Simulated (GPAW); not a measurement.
**ZnCl2: sheet polarisability**

Wanted: the sheet polarisability of ZnCl2, with cost.

Calculated with GPAW 26.7.0; LDA and many-body steps on it, plane waves.

Most raw output is cut from this account.

The database entry behind the starting cell has ideal inner coordinates that were not refined, so it need not match the best structure at ambient conditions.

## 1. Set-up

The cell holds 3 atoms: 1 Zn and 2 Cl. Cell: a = 3.700 Å, b = 3.700 Å, c = 13.700 Å, α = 90.0°, β = 90.0°, γ = 90.0°. It derives from ZnCl2. Vacuum lies along c.

Coordinates:

```
Zn Cl
1.0
     3.70000    0.00000    0.00000
     0.00000    3.70000    0.00000
     0.00000    0.00000   13.70000
Zn Cl
1 2
Direct
  0.50000 0.50000 0.50000
  0.00000 0.50000 0.59735
  0.50000 0.00000 0.40265
```

## 2. Empty states on the mesh, 14×14×1 mesh, 79 bands

This step: GPAW 26.7.0; DFT, LDA, plane waves, PAW.

The sums over transitions need many empty states on a uniform mesh; this step solves for them.

run.py

```python
import json
import numpy as np
from gpaw.mpi import world
from gpaw import GPAW

calc = GPAW('gs.gpw').fixed_density(kpts={'size': (14, 14, 1), 'gamma': True},
    nbands=92,
    convergence={'bands': 79},
    update_fermi_level=True,
    txt='nscf.txt')
calc.write('full.gpw', mode='all')
res = {}
kpts = calc.get_ibz_k_points()
res['kpts'] = kpts
res['eigenvalues'] = [calc.get_eigenvalues(kpt=k) for k in range(len(kpts))]
res['n_electrons'] = calc.get_number_of_electrons()

if world.rank == 0:
    with open('result.json', 'w') as f:
        json.dump(res, f, default=lambda x: x.tolist())
```

Command:

```console
$ mpirun -n 4 gpaw python run.py
```

It took 2.3 min on 4 MPI ranks of Arm Neoverse V1, shared host; peak memory 1.3 GiB; 9.1 min of CPU time.

Numbers from this step:

| Property | Result |
| --- | --- |
| gap | 4.119 eV |
| k of the valence top | 0.1429, 0, 0 |
| k of the conduction bottom | 0, 0, 0 |
| least direct gap | 4.120 eV |
| k points computed | 36 |
| lowest point of the top converged band, above the valence top | 30.90 eV |

On this mesh the gap is 4.119 eV.

## 3. RPA response

The response function is computed on a frequency grid, with local fields up to the given cutoff.

This step: linear response, RPA, on LDA, plane waves, PAW.

run.py

```python
import json
import numpy as np
from gpaw.mpi import world
from gpaw.response.df import DielectricFunction

df = DielectricFunction('full.gpw',
    ecut=50,
    nbands=79,
    eta=0.2,
    frequencies={'type': 'nonlinear', 'domega0': 0.05, 'omega2': 10.0},
    intraband=False,
    truncation='2D',
    txt='df.txt')
res = {'optical': {}, 'eels': []}
for d in 'x':
    y0, y = df.get_polarizability(direction=d, xc='RPA', filename=None)
    res['optical'][d] = [y0.real, y0.imag, y.real, y.imag]
res['w'] = df.get_frequencies()
for q_c in [[0.0714285714, 0, 0], [0.2142857143, 0, 0], [0.5, 0, 0], [0.7857142857, 0, 0], [1.2142857143, 0, 0]]:
    res['eels'].append(df.get_eels_spectrum(q_c=q_c, xc='RPA', filename=None))

if world.rank == 0:
    with open('result.json', 'w') as f:
        json.dump(res, f, default=lambda x: x.tolist())
```

Command:

```console
$ mpirun -n 4 gpaw python run.py
```

Run time: 1.7 min. Hardware: 4 MPI ranks; peak memory 2.3 GiB; 6.7 min of CPU time.

This step gave:

```yaml
static_polarisability_of_the_sheet_a: 0.8968
the_same_without_local_fields: 1.105
```

The static value is 0.90.

The Im polarisability of the sheet has structure finer than the step of the table below, so its rows give means over 2 eV, whole bins alone (the curve runs from 0 to 39.8 eV). Peaks (eV: height): xx, no local fields 6.2: 1.59, 8.2: 2.32, 10.4: 2.38; xx, local fields 6.2: 1.40, 8.4: 1.70, 10.6: 1.46.

RPA, broadening 0.2 eV. Table of Im polarisability of the sheet by photon energy; means over each step:

| photon energy (eV) | xx, no local fields (Å) | xx, local fields (Å) |
| --- | --- | --- |
| 2 | 0.0196 | 0.0167 |
| 4 | 0.269 | 0.259 |
| 6 | 1.03 | 0.911 |
| 8 | 1.75 | 1.27 |
| 10 | 1.92 | 1.18 |
| 12 | 1.15 | 0.915 |
| 14 | 0.652 | 0.604 |
| 16 | 0.394 | 0.344 |
| 18 | 0.318 | 0.287 |
| 20 | 0.230 | 0.254 |
| 22 | 0.134 | 0.235 |
| 24 | 0.0774 | 0.186 |
| 26 | 0.0529 | 0.136 |
| 28 | 0.0349 | 0.128 |
| 30 | 0.0296 | 0.117 |
| 32 | 0.0222 | 0.112 |
| 34 | 0.0151 | 0.0486 |
| 36 | 0.0111 | 0.0185 |
| 38 | 0.00411 | 0.00485 |

## 4. RPA response, local-field cutoff (14×14×1 mesh, 79 bands, screening to 15 eV, broadening 0.2 eV)

run.py: that of step 3 with these lines changed.

```diff
@@ -6,3 +6,3 @@
 df = DielectricFunction('full.gpw',
-    ecut=50,
+    ecut=15,
     nbands=79,
@@ -18,3 +18,3 @@
 res['w'] = df.get_frequencies()
-for q_c in [[0.0714285714, 0, 0], [0.2142857143, 0, 0], [0.5, 0, 0], [0.7857142857, 0, 0], [1.2142857143, 0, 0]]:
+for q_c in [[0.5, 0, 0]]:
     res['eels'].append(df.get_eels_spectrum(q_c=q_c, xc='RPA', filename=None))
```

Command:

```console
$ mpirun -n 4 gpaw python run.py
```

It took 25 s on 4 MPI ranks; peak memory 1.4 GiB.

This step gave:

| Quantity | Value |
| --- | --- |
| static polarisability of the sheet (Å) | 0.9462 |
| the same without local fields | 1.105 |

The static value is 0.95.

## 5. RPA response, fewer bands (14×14×1 mesh, 15 bands, screening to 50 eV, broadening 0.2 eV)

run.py: that of step 4 with these lines changed.

```diff
@@ -6,4 +6,4 @@
 df = DielectricFunction('full.gpw',
-    ecut=15,
-    nbands=79,
+    ecut=50,
+    nbands=15,
     eta=0.2,
@@ -18,3 +18,3 @@
 res['w'] = df.get_frequencies()
-for q_c in [[0.5, 0, 0]]:
+for q_c in []:
     res['eels'].append(df.get_eels_spectrum(q_c=q_c, xc='RPA', filename=None))
```

Command:

```console
$ mpirun -n 4 gpaw python run.py
```

Elapsed: 5.5 s, on 4 MPI ranks; peak memory 1.5 GiB; 22 s of CPU time.

Numbers from this step:

* static polarisability of the sheet (Å): 0.5193
* the same without local fields: 0.5497

## 6. RPA response, scissors (14×14×1 mesh, 79 bands, screening to 50 eV, broadening 0.2 eV)

run.py: that of step 5 with these lines changed.

```diff
@@ -7,3 +7,3 @@
     ecut=50,
-    nbands=15,
+    nbands=79,
     eta=0.2,
@@ -12,2 +12,3 @@
     truncation='2D',
+    eshift=1.5,
     txt='df.txt')
```

Command:

```console
$ mpirun -n 4 gpaw python run.py
```

Run time: 17 s. Hardware: 4 MPI ranks; peak memory 2 GiB.

Numbers from this step:

```
static polarisability of the sheet (Å) : 0.7690
the same without local fields          : 0.9387
```

The static value is 0.77.

The Im polarisability of the sheet has structure finer than the step of the table below, so its rows give means over 1 eV, whole bins alone (the curve runs from 0 to 39.8 eV). Peaks (eV: height): xx, no local fields 7.6: 1.57, 9.8: 2.31, 12.0: 2.40; xx, local fields 7.8: 1.42, 10.0: 1.70, 12.2: 1.47.

RPA, broadening 0.2 eV. Table of Im polarisability of the sheet by photon energy; means over each step:

| photon energy (eV) | xx, no local fields (Å) | xx, local fields (Å) |
| --- | --- | --- |
| 1 | 0.00413 | 0.00338 |
| 2 | 0.00906 | 0.00747 |
| 3 | 0.0162 | 0.0135 |
| 4 | 0.0300 | 0.0256 |
| 5 | 0.0913 | 0.0833 |
| 6 | 0.451 | 0.439 |
| 7 | 0.827 | 0.729 |
| 8 | 1.24 | 1.10 |
| 9 | 1.48 | 1.07 |
| 10 | 2.01 | 1.48 |
| 11 | 1.70 | 1.05 |
| 12 | 2.14 | 1.31 |
| 13 | 1.35 | 1.10 |
| 14 | 0.963 | 0.756 |
| 15 | 0.776 | 0.710 |
| 16 | 0.527 | 0.512 |
| 17 | 0.419 | 0.385 |
| 18 | 0.370 | 0.315 |
| 19 | 0.349 | 0.303 |
| 20 | 0.287 | 0.281 |
| 21 | 0.245 | 0.256 |
| 22 | 0.216 | 0.262 |
| 23 | 0.151 | 0.248 |
| 24 | 0.119 | 0.232 |
| 25 | 0.0871 | 0.201 |
| 26 | 0.0681 | 0.182 |
| 27 | 0.0581 | 0.144 |
| 28 | 0.0479 | 0.136 |
| 29 | 0.0383 | 0.136 |
| 30 | 0.0316 | 0.130 |
| 31 | 0.0309 | 0.122 |
| 32 | 0.0284 | 0.121 |
| 33 | 0.0249 | 0.126 |
| 34 | 0.0196 | 0.110 |
| 35 | 0.0162 | 0.0685 |
| 36 | 0.0141 | 0.0355 |
| 37 | 0.0128 | 0.0235 |
| 38 | 0.00937 | 0.0149 |
| 39 | 0.00497 | 0.00648 |

## 7. RPA response, unknown integration mode (14×14×1 mesh, 79 bands, screening to 30 eV, broadening 0.2 eV)

run.py: that of step 6 with these lines changed.

```diff
@@ -6,3 +6,3 @@
 df = DielectricFunction('full.gpw',
-    ecut=50,
+    ecut=30,
     nbands=79,
@@ -12,3 +12,3 @@
     truncation='2D',
-    eshift=1.5,
+    integrationmode='gaussian',
     txt='df.txt')
```

Command:

```console
$ mpirun -n 4 gpaw python run.py
```

It took 12 s on 4 MPI ranks; peak memory 0.69 GiB.

The run stopped with an error after 12 s.

The program's words: ValueError: Integration mode "gaussian" not implemented.

The fault put into this input: unknown integration mode.

## 8. The runs together

Times are wall times on 4 MPI ranks of Arm Neoverse V1, shared host, good to a factor of about two.

The polarisability of a sheet is α = (ε − 1) L / 4π, with L the height of the cell, and does not depend on L.

| run | static polarisability (Å) | without local fields | time |
| --- | --- | --- | --- |
| RPA response | 0.90 | 1.10 | 1.7 min |
| RPA response, local-field cutoff (14×14×1 mesh, 79 bands, screening to 15 eV, broadening 0.2 eV) | 0.95 | 1.10 | 25 s |
| RPA response, fewer bands (14×14×1 mesh, 15 bands, screening to 50 eV, broadening 0.2 eV) | 0.52 | 0.55 | 5.5 s |
| RPA response, scissors (14×14×1 mesh, 79 bands, screening to 50 eV, broadening 0.2 eV) | 0.77 | 0.94 | 17 s |

## 9. Outcome

```yaml
rpa_response: static polarisability (Å) 0.90
rpa_response_local_field_cutoff_14x14x1_mesh_79_bands_screening_to_15_ev_broadening_0p2_ev: static polarisability (Å) 0.95
rpa_response_fewer_bands_14x14x1_mesh_15_bands_screening_to_50_ev_broadening_0p2_ev: static polarisability (Å) 0.52
rpa_response_scissors_14x14x1_mesh_79_bands_screening_to_50_ev_broadening_0p2_ev: static polarisability (Å) 0.77
```

In the optical limit the electronic static polarisability (Å) is 0.90, against 1.10 without local fields. RPA response, local-field cutoff (14×14×1 mesh, 79 bands, screening to 15 eV, broadening 0.2 eV): static polarisability (Å) = 0.95. RPA response, fewer bands (14×14×1 mesh, 15 bands, screening to 50 eV, broadening 0.2 eV): static polarisability (Å) = 0.52. RPA response, scissors (14×14×1 mesh, 79 bands, screening to 50 eV, broadening 0.2 eV): static polarisability (Å) = 0.77. ε(0) converges slowly with a Γ-centred mesh, and this one is not shown settled. Unless a shift is named, the levels are those of the density functional, and only a kernel with a long-range part can bind an exciton.

[Paths, hosts, dates, memory and timing lines, banners, echoed tables and standing remarks are left out of the program output.]

[Logs are printed without paths, hosts, clocks, repeated set-up lines and the standing remarks that a program may print on its own settings, such as how far it seeks lower states.]

[Runs of the session that timed out or met a known fault of the program may be left out.]

[Hosts, paths, dates, database ids (printed as entryN), source tags and the programs' standing remarks are cut or masked in the printed files.]
